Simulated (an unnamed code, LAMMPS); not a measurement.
# Liquid mixture of tetramethylsilane and H2O at 300 K (130 atoms): cost and accuracy of settings

One fixed geometry of liquid mixture of tetramethylsilane and H2O at 300 K (130 atoms) is solved on a ladder of settings. A setting counts as converged where the r.m.s. difference of forces stays under 1 % of the r.m.s. force.

Program: the unnamed code. Level of theory: Kohn-Sham DFT, PBE+D4, PAW (set soft_2), plane waves. Results are calculated unless marked as measured.

## (1) Starting point

The cell holds 130 atoms: 20 C, 5 Si, 90 H and 15 O. Cell: a = 11.635 Å, b = 11.635 Å, c = 11.635 Å, α = 90.0°, β = 90.0°, γ = 90.0°. 5 tetramethylsilane, 15 H2O placed at random, at 0.75 g/cm³; overlaps pushed apart, then 10 ps at 450 K with MMFF94 bonds, angles, torsions, charges and radii (Halgren, J. Comput. Chem. 17, 490 (1996)) in harmonic and 12-6 forms; SPC/E water (Berendsen, Grigera and Straatsma, J. Phys. Chem. 91, 6269 (1987)). Snapshot after 20 ps at 300 K and fixed volume.

What the set-up can't give: The network of contacts between molecules at the start is that of the classical potential that made the cell, and needn't be the one that DFT or experiment would give. The density was typed from a rule of thumb and may lie off the real one at this temperature. The Brillouin zone is sampled at Γ only, in a cell whose shortest periodic width is 12 Å.

## (2) How the cell was made

A classical potential makes the cell.

This step: classical MD, MMFF94 bonds, angles, torsions, charges and radii (Halgren, J. Comput. Chem. 17, 490 (1996)) in harmonic and 12-6 forms; SPC/E water (Berendsen, Grigera and Straatsma, J. Phys. Chem. 91, 6269 (1987)) (LAMMPS 22 Jul 2025 - Update 4).

The input, in.lmp:

```
# liquid mixture of tetramethylsilane and H2O
units real
atom_style full
boundary p p p
bond_style harmonic
angle_style harmonic
dihedral_style opls
improper_style harmonic
special_bonds lj 0 0 0.5 coul 0 0 0.75
read_data data.lmp
neigh_modify delay 0 every 1 check yes one 4000
comm_modify cutoff 12.0
timestep 0.5
thermo_style custom step time temp pe press density
thermo_modify norm yes
# push overlapping molecules apart
pair_style soft 2.6
pair_coeff * * 0.0
variable a equal ramp(1,60)
fix ad all adapt 1 pair soft a * * v_a
velocity all create 450 529361 mom yes dist gaussian
fix lim all nve/limit 0.03
fix lan all langevin 450 450 50 529362 zero yes
thermo 1000
run 3000 post no
unfix ad
pair_style lj/cut/coul/long 9.0
pair_modify mix arithmetic tail yes
pair_coeff 1 1 0.0678 3.3680   # C
pair_coeff 2 2 0.2508 4.1360   # Si
pair_coeff 3 3 0.0216 2.5400   # H
pair_coeff 4 4 0.1553 3.1660   # O
pair_coeff 5 5 0.0000 1.0000   # H
kspace_style pppm 1.0e-4
# [... 18 lines left out ...]
compute msd all msd com yes
thermo 5000
fix md all nvt temp 300 300 100
run 20000 post no
print "== T300: mean square displacement over the hold $(c_msd[4]:%.2f) A^2"
unfix md
uncompute msd
write_dump all custom T300.dump id type xs ys zs modify sort id
```

Command:

```bash
lmp -in in.lmp -log none -nocite
```

Numbers of over 12 decimals in the logs are rounded to 6 here.

Log:

```text
LAMMPS (22 Jul 2025 - Update 4)
Reading data file ...
  orthogonal box = (0 0 0) to (11.63475 11.63475 11.63475)
  130 atoms
  orthogonal box = (0 0 0) to (11.63475 11.63475 11.63475)
  110 bonds
  165 angles
  180 dihedrals
WARNING: Bond/angle/dihedral extent > half of periodic box length
   Step          Time           Temp          PotEng         Press         Density
         0   0              450            0.21753765    -4493.9972      0.74999994
      1000   500            426.91465      1.0875292      4301.3516      0.74999994
      2000   1000           426.42883      0.88492354     11988.239      0.74999994
      3000   1500           454.95074      1.0348332      13434.005      0.74999994
WARNING: Bond/angle/dihedral extent > half of periodic box length
3000 steps with 130 atoms
PPPM initialization ...
  G vector (1/distance) = 0.28277454
  grid = 6 6 6
  estimated relative force accuracy = 5.3897287e-05
WARNING: Bond/angle/dihedral extent > half of periodic box length
   Step          Time           Temp          PotEng         Press         Density
      3000   1500           454.95074      0.71426069     6637.3232      0.74999994
[... 17 lines left out ...]
2000 steps with 130 atoms
WARNING: Bond/angle/dihedral extent > half of periodic box length
   Step          Time           Temp          PotEng         Press         Density
      2000   1000           478.7832      -0.42878444     13850.091      0.74999994
[... 5 lines left out ...]
WARNING: Bond/angle/dihedral extent > half of periodic box length
10000 steps with 130 atoms
WARNING: Bond/angle/dihedral extent > half of periodic box length
   Step          Time           Temp          PotEng         Press         Density
[... 4 lines left out ...]
WARNING: Bond/angle/dihedral extent > half of periodic box length
5000 steps with 130 atoms
WARNING: Bond/angle/dihedral extent > half of periodic box length
   Step          Time           Temp          PotEng         Press         Density
[... 2 lines left out ...]
     25000   24000          279.08462     -0.63029159     343.11992      0.74999994
     30000   29000          305.27025     -0.76104657     5155.2739      0.74999994
     35000   34000          339.93262     -0.73992236    -223.70011      0.74999994
     37000   36000          316.47        -0.66799206    -1370.6936      0.74999994
WARNING: Bond/angle/dihedral extent > half of periodic box length
20000 steps with 130 atoms
== T300: mean square displacement over the hold 36.06 A^2
```

The input also reads data.lmp (atoms, bonds and types; not printed here).

## (3) Plane-wave single point

This run is the reference for what follows, at a cutoff of 420 eV.

The input, input.yaml:

```yaml
crystal:
  lattice:
    - [11.63475, 0.0, 0.0]
    - [0.0, 11.63475, 0.0]
    - [0.0, 0.0, 11.63475]
  atoms:
    - { symbol: C, position: [0.83584, 0.45341, 0.7038] }
    - { symbol: Si, position: [0.84101, 0.37115, 0.84362] }
    - { symbol: C, position: [0.98778, 0.37072, 0.89535] }
    - { symbol: C, position: [0.80698, 0.22453, 0.81205] }
    - { symbol: C, position: [0.75502, 0.41826, 0.95768] }
    - { symbol: H, position: [0.9047, 0.4242, 0.65838] }
    - { symbol: H, position: [0.76017, 0.44265, 0.64986] }
    - { symbol: H, position: [0.85437, 0.5437, 0.73072] }
    - { symbol: H, position: [0.98489, 0.31133, 0.97087] }
    - { symbol: H, position: [0.02079, 0.45254, 0.93058] }
    - { symbol: H, position: [0.04366, 0.33739, 0.8279] }
    - { symbol: H, position: [0.8651, 0.19584, 0.74018] }
    - { symbol: H, position: [0.7177, 0.22242, 0.79021] }
    - { symbol: H, position: [0.83024, 0.16684, 0.88261] }
    - { symbol: H, position: [0.74296, 0.51321, 0.94942] }
    - { symbol: H, position: [0.79654, 0.38886, 0.03658] }
    - { symbol: H, position: [0.67373, 0.38113, 0.95509] }
    - { symbol: C, position: [0.23413, 0.05568, 0.79554] }
    - { symbol: Si, position: [0.09912, 0.98177, 0.77051] }
    - { symbol: C, position: [0.13511, 0.83238, 0.73874] }
    - { symbol: C, position: [0.00789, 0.03777, 0.65916] }
    - { symbol: C, position: [0.01173, 0.00111, 0.90538] }
    - { symbol: H, position: [0.26932, 0.02959, 0.87578] }
    - { symbol: H, position: [0.29872, 0.02394, 0.73228] }
    - { symbol: H, position: [0.22799, 0.15012, 0.79897] }
    - { symbol: H, position: [0.16556, 0.78514, 0.8156] }
    - { symbol: H, position: [0.19458, 0.81902, 0.66884] }
    - { symbol: H, position: [0.05552, 0.77878, 0.71953] }
    - { symbol: H, position: [0.92173, 0.01003, 0.66316] }
    - { symbol: H, position: [0.03658, 0.00993, 0.57206] }
    - { symbol: H, position: [0.00478, 0.13326, 0.66356] }
    - { symbol: H, position: [0.98829, 0.09195, 0.92152] }
    [... 92 atom lines left out ...]
    - { symbol: O, position: [0.63982, 0.1847, 0.43221] }
    - { symbol: H, position: [0.57083, 0.1421, 0.46074] }
    - { symbol: H, position: [0.70411, 0.1293, 0.41862] }
    - { symbol: O, position: [0.35867, 0.76254, 0.29281] }
    - { symbol: H, position: [0.28173, 0.76437, 0.33106] }
    - { symbol: H, position: [0.3589, 0.81696, 0.22629] }
kpoints:
  mp_grid: { grid: [1, 1, 1] }
hamiltonian:
  xc: pbe
  dispersion: d4
scf:
  occupations: { method: fixed }
output:
  forces: true
  stress: true
  populations: true
  dos:
    method: { smearing: { sigma: 0.1 } }
    de: 0.1
    projected: { site_lists: { C: [C], H: [H], O: [O], Si: [Si] } }
  eigenvalues: true
  write_density: true
  write_potential: true
  volumetric_format: npy
```

Command:

```bash
dft run input.yaml --threads 4 --pin off --max-ram 8192MiB --backend cpu --events-out ev --progress --plain --runs-dir out
```

Log:

```text
Engine: dft, aarch64-unknown-linux-gnu
Pseudopotentials: kind: paw
Pseudopotential: C, paw, valence charge 4, recommended cutoff 420 eV (normal), C.paw
Pseudopotential: Si, paw, valence charge 4, recommended cutoff 420 eV (normal), Si.paw
Pseudopotential: H, paw, valence charge 1, recommended cutoff 420 eV (normal), H.paw
Pseudopotential: O, paw, valence charge 6, recommended cutoff 420 eV (normal), O.paw
[... 5 lines on functional and potentials left out ...]
Crystal: 130 atoms, lattice volume = 1574.966 Å³
Basis set: ecut = 420 eV, 30839 PW (Γ), exchange–correlation on 160×160×160 points (8 copies of the dense FFT grid, shifted against one another)
Bands: 270, of which v1, the nominal top of the filled ones, is band 140 counted from 1 (139 counted from 0)
Symmetry: 1 space group operations
Space group: P1 (ITA 1), of the structure as read, at distance tolerance 1.2e-4 Å
k-points: 1
[... 9 lines on functional and potentials left out ...]
Initial density: superposition of atomic densities (neutral atoms: chi_scale 0, normalization atom), corrected by the library's trained network
Initial wavefunctions: pseudopotential atomic-orbital guess
Functional: x = pbe(κ = 0.804, μ = 0.219515), c = pbe(β = 0.066725)
SCF iter   1: F=—  HF=-18161.763837 eV  |F-HF|=—  |Δ(HF+E_count)|=         —  Δρ=2.87e-3  dr2=2.66e-1  ethr=1.77e-3  ⟨swp⟩=5.0  Hψ=970  notcnv=0  defer=128
preconditioner: auto → Resta (q_TF=auto, 2.046 Å⁻¹)  ε∞=2.1  [insulator: Δε(μ)=4.589 eV  Ē_g=14.904 eV  n_scr=250 (ndim 8)  ℏωp=15.5 eV  f_vac=0.300  ε∞_Penn≈2.1]
SCF iter   2: F=—  HF=-18161.715900 eV  |F-HF|=—  |Δ(HF+E_count)|=   4.79e-2  Δρ=1.43e-3  dr2=6.81e-2  ethr=9.49e-5  ⟨swp⟩=2.0  Hψ=342  notcnv=0  defer=128
SCF iter   3: F=—  HF=-18161.707874 eV  |F-HF|=—  |Δ(HF+E_count)|=   8.03e-3  Δρ=7.94e-4  dr2=1.45e-2  ethr=2.43e-5  ⟨swp⟩=3.0  Hψ=286  notcnv=0  defer=128
SCF iter   4: F=—  HF=-18161.705262 eV  |F-HF|=—  |Δ(HF+E_count)|=   2.61e-3  Δρ=3.51e-4  dr2=2.14e-3  ethr=5.19e-6  ⟨swp⟩=3.0  Hψ=289  notcnv=0  defer=128
SCF iter   5: F=—  HF=-18161.704807 eV  |F-HF|=—  |Δ(HF+E_count)|=   4.55e-4  Δρ=1.14e-4  dr2=2.06e-4  ethr=7.65e-7  ⟨swp⟩=2.0  Hψ=448  notcnv=0  defer=128
SCF iter   6: F=—  HF=-18161.704791 eV  |F-HF|=—  |Δ(HF+E_count)|=   1.67e-5  Δρ=5.38e-5  dr2=3.89e-5  ethr=7.34e-8  ⟨swp⟩=2.0  Hψ=289  notcnv=0  defer=128
SCF iter   7: F=—  HF=-18161.704973 eV  |F-HF|=—  |Δ(HF+E_count)|=   1.83e-4  Δρ=1.43e-5  dr2=3.07e-6  ethr=1.39e-8  ⟨swp⟩=2.0  Hψ=287  notcnv=0  defer=125
SCF iter   8: F=—  HF=-18161.704974 eV  |F-HF|=—  |Δ(HF+E_count)|=   7.86e-7  Δρ=6.08e-6  dr2=5.81e-7  ethr=1.10e-9  ⟨swp⟩=2.0  Hψ=286  notcnv=0  defer=127
SCF iter   9: F=-18161.704974 eV  HF=-18161.704974 eV  |F-HF|=4.50e-9  |Δ(HF+E_count)|=   1.57e-8  Δρ=1.34e-6  dr2=3.42e-8  ethr=3.57e-11  ⟨swp⟩=24.0  Hψ=3046  notcnv=0
SCF 1 converged in 9 iterations: F = -18161.704974 eV  dr2 = 3.42e-8
  greatest PAW one-centre occupation: 0.865 electrons in one spin orbital (limit 2), on the O atom at site 115 (counted from 0), in its partial waves of l = 0
WARN: The input density's exchange-correlation potential varies sharply where the density is thin. Do not read a vacuum level from v_tot or v_xc, or from such a field of the output density. On a cell that repeats whose density bears no net charge and no dipole along the vacuum's axis use v_es (v_loc + v_h of the components); [...]
SCF converged after 9 iterations
Free energy (F): -18161.704974 eV
Harris-Foulkes:  -18161.704974 eV  (|F-HF|=4.50e-9)
Internal energy: -18161.704974 eV  (E = F + TS)
E sigma→0 (E₀):  -18161.704974 eV
Fermi energy:    -2.845284 eV
--- Per-component energies (eV) ---
  E_band       = -2395.507013
  E_kinetic    = 5919.414003
  E_local      = -19303.962457  (includes V_loc(G=0)·N_el)
  E_nonlocal   = 1552.027965
  E_hartree    = 7037.840894
  E_xc         = -3154.676814
  E_vxc        = -3878.929377  (∫ρ·V_xc dr)
  E_paw        = -6984.025946  (= ΣΔE_a)
  E_vpaw       = -759.657021  (= ΣTr[D̂ρ^β])
  E_aug_tail   = -0.079355  (compensation charges beyond the density's cutoff)
  E_ewald      = -3223.856071
  E_disp       = -4.387193  (pairwise vdW)
  E_smearing   = -0.000000  (= −TS)
  E_closure    = 0.000000  (closes the sum)
  Σ components = -18161.704974   (vs F -18161.704974, Δ=0.00e0)
--- Forces (eV/Å), atoms counted from 1 ---
  atom   1  C     -1.75651168     1.40067215     2.36254410
  atom   2  Si     0.77742453     0.24577928    -2.11275371
  atom   3  C      0.97762591     0.15857910     1.05644997
  atom   4  C      1.38444808    -1.53574127    -0.73521334
  atom   5  C     -0.18000010     2.27185979     1.29525836
  atom   6  H      2.58347653    -0.92872711    -1.79435639
  atom   7  H     -0.35168643     0.27989446     0.10886825
  atom   8  H     -0.38108407    -0.25454635    -0.64993809
  atom   9  H      0.24735900     0.16523240    -0.64281797
  atom  10  H      0.01776672    -0.14932085    -0.33382515
  atom  11  H      0.48598216    -0.08901997     0.11535618
  atom  12  H     -0.96158109     0.14407853     0.33700834
  atom  13  H     -0.86535496    -0.60647043    -0.40941946
  atom  14  H     -0.44791406    -0.09020324     0.19137647
[...]
atom 129  H      0.24822275     0.26662660    -0.95167372
  atom 130  H     -0.41401370    -0.83968645     1.17133516
  max |Σ_I F_I| component: 3.14e-5 eV/Å
--- Stress (GPa, compression-positive) ---
        1.571175       0.239368       0.372473
        0.239368       0.761815       0.043224
        0.372474       0.043223       0.939085
  P = ⅓ Tr σ = 1.0907 GPa (10.907 kbar)
--- Band table (eV) ---
  k-point 0: bands = ["-21.9998", "-21.9662", "-21.6510", "-21.5170", [... 254 levels ...], "9.2800", "9.3052", "9.3676", "9.3796", "9.3949", "9.4362", "9.5093", "9.5485", "9.5865", "9.6383", "9.6948", "9.7360"]
--- Löwdin populations: 130 sites ---
  site symbol       q [e]
     0      C      4.7945
     1     Si      2.7248
     2      C      4.7712
[...]
129      H      0.5934
  spilling = 0.012865 (of n_electrons = 280.000000)
```

The job ended after 16 s (4 threads of Arm Neoverse V2, shared host; peak memory 1.6 GiB; 60 s of CPU time).

The program notes that the exchange-correlation potential is rough where the density is thin.

Numbers from this run:

| Item | Value |
| --- | --- |
| free energy | -18161.7050 eV |
| free energy per atom | -139.7054 eV/atom |
| SCF cycles | 9 |
| pressure | 1.091 GPa |
| r.m.s. force component | 0.8454 eV/Å |
| longest force | 4.067 eV/Å |
| Fermi energy | -2.845 eV |
| gap (highest filled to lowest empty level) | 4.494 eV |
| spilling of the projection | 0.01286 |

The r.m.s. force component of 0.85 eV/Å and the pressure of 1.1 GPa set the scale for the differences below.

## (4) Cutoff 250 eV

A lower cutoff means fewer plane waves; the question is what that does to the forces. It goes from 420 to 250 eV.

input.yaml, the sections that differ from step 3:

```yaml
output:
  forces: true
  stress: true
  populations: true
  dos:
    method: { smearing: { sigma: 0.15 } }
    de: 0.1
    projected: { site_lists: { C: [C], H: [H], O: [O], Si: [Si] } }
  eigenvalues: true
basis:
  ecutwfc: "250 eV"
# crystal, kpoints, hamiltonian, scf: as in step 3
```

Log:

```text
Warning: basis.ecutwfc = 250 eV is below the records' recommended 420 eV, and the density's cutoff is lower with it unless basis.ecutrho_ratio is high enough to keep the records' density cutoff: compare with a run at a higher cutoff
[...]
Crystal: 130 atoms, lattice volume = 1574.966 Å³
Basis set: ecut = 250 eV, 13997 PW (Γ), exchange–correlation on 120×120×120 points (8 copies of the dense FFT grid, shifted against one another)
Bands: 270, of which v1, the nominal top of the filled ones, is band 140 counted from 1 (139 counted from 0)
Symmetry: 1 space group operations
[...]
k-points: 1
[...]
SCF iter   1: F=—  HF=-18114.277716 eV  |F-HF|=—  |Δ(HF+E_count)|=         —  Δρ=2.71e-2  dr2=3.84e0  ethr=1.77e-3  ⟨swp⟩=5.0  Hψ=956  notcnv=0  defer=128
[...]
SCF iter  10: F=-18113.667390 eV  HF=-18113.667390 eV  |F-HF|=3.00e-8  |Δ(HF+E_count)|=   7.46e-8  Δρ=2.09e-6  dr2=6.13e-8  ethr=3.57e-11  ⟨swp⟩=18.0  Hψ=2248  notcnv=0
SCF 1 converged in 10 iterations: F = -18113.667390 eV  dr2 = 6.13e-8
[...]
SCF converged after 10 iterations
Free energy (F): -18113.667390 eV
[...]
Internal energy: -18113.667390 eV  (E = F + TS)
E sigma→0 (E₀):  -18113.667390 eV
Fermi energy:    -2.826922 eV
[...]
--- Forces (eV/Å), atoms counted from 1 ---
  atom   1  C     -1.66620929     1.25249312     2.31757539
  atom   2  Si     0.77289426     0.32195843    -2.21258010
  atom   3  C      0.94985627     0.18071870     0.99448559
  atom   4  C      1.30773238    -1.52806608    -0.69604461
  atom   5  C     -0.29444524     2.18556302     1.33203327
  atom   6  H      2.58561921    -0.92682859    -1.80444365
  atom   7  H     -0.47381444     0.26393184     0.01894389
  atom   8  H     -0.34004611    -0.05025816    -0.59498084
  atom   9  H      0.24166981     0.03804819    -0.47615106
  atom  10  H      0.08917729     0.00864636    -0.26031203
  atom  11  H      0.58769339    -0.15018116     0.00669943
  atom  12  H     -0.83231499     0.06629119     0.17813183
  atom  13  H     -0.98693627    -0.61403298    -0.43749282
  atom  14  H     -0.40589711    -0.19515554     0.30665025
[...]
atom 129  H      0.48481309     0.27107016    -1.07532000
  atom 130  H     -0.43031084    -0.99871119     1.38169326
  max |Σ_I F_I| component: 2.04e-4 eV/Å
--- Stress (GPa, compression-positive) ---
        1.688297       0.258398       0.362785
        0.258398       0.943548       0.054254
        0.362785       0.054253       1.191674
  P = ⅓ Tr σ = 1.2745 GPa (12.745 kbar)
--- Band table (eV) ---
[...]
--- Löwdin populations: 130 sites ---
  site symbol       q [e]
     0      C      4.8005
     1     Si      2.7192
     2      C      4.7772
[...]
129      H      0.5841
  spilling = 0.012412 (of n_electrons = 280.000000)
```

Wall time 9.6 s (4 threads); peak memory 0.87 GiB; 36 s of CPU time.

The program notes that the cutoff lies under the one recommended for these potentials.

Forces differ from the reference by 119 meV/Å r.m.s., 14 % of their size, far over a tolerance of 1 %; the energy by +370 meV/atom, the pressure by +0.18 GPa and the gap by -0.090 eV. The setting is coarser than the default on purpose.

(Continued in part 2 of 3.)

[Logs are printed without paths, hosts, clocks, repeated set-up lines and the standing remarks that a program may print on its own settings, such as how far it seeks lower states.]

[Hosts, paths, dates, database ids (printed as entryN), source tags and the programs' standing remarks are cut or masked in the printed files.]

[The MMFF94 radii named for the starting cell were scaled by 0.96; in molecules described by MMFF94, hydrogen bound to N, O or S took a small fixed 12-6 site in their place.]
